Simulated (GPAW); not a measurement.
An input for GPAW 26.7.0 (SiC (F-43m)):

```python
import json
import numpy as np
from gpaw.mpi import world
from gpaw.response.g0w0 import G0W0

gw = G0W0('full.gpw',
    filename='gw',
    kpts=[0, 12],
    bands=(2, 6),
    ecut=150,
    nbands=86,
    integrate_gamma='WS',
    ppa=True)
gw.calculate()
res = {mode: {k: v for k, v in r.items() if k != 'sigma_eskwn'}
       for mode, r in gw.all_results.items()}

if world.rank == 0:
    with open('result.json', 'w') as f:
        json.dump(res, f, default=lambda x: x.tolist())
```

```sh
mpirun -n 4 gpaw python run.py
```

The stored states that it reads are on a 6×6×6 mesh. It takes space group F-43m (No. 216, cubic). Conventional cell: a = 4.358 Å, b = 4.358 Å, c = 4.358 Å, α = 90.00°, β = 90.00°, γ = 90.00°. Nearest to Si lie 4 C at 1.89 Å. Nearest to C lie 4 Si at 1.89 Å. Farther neighbours are not listed.

Question: How long will it take on 4 MPI ranks of Arm Neoverse V1, shared host, and how much memory?

It took 41 s; on shared hardware allow 21 s to 83 s. Peak host memory was 1.0 GiB.

The screening grows as filled bands × empty bands × pairs of k points, times the square of the screening basis for the matrix.

[Paths, hosts, dates, memory and timing lines, banners, echoed tables and standing remarks are left out of the program output.]

[Logs are printed without paths, hosts, clocks, repeated set-up lines and the standing remarks that a program may print on its own settings, such as how far it seeks lower states.]

[Runs of the session that timed out or met a known fault of the program may be left out.]

[Hosts, paths, dates, database ids (printed as entryN), source tags and the programs' standing remarks are cut or masked in the printed files.]
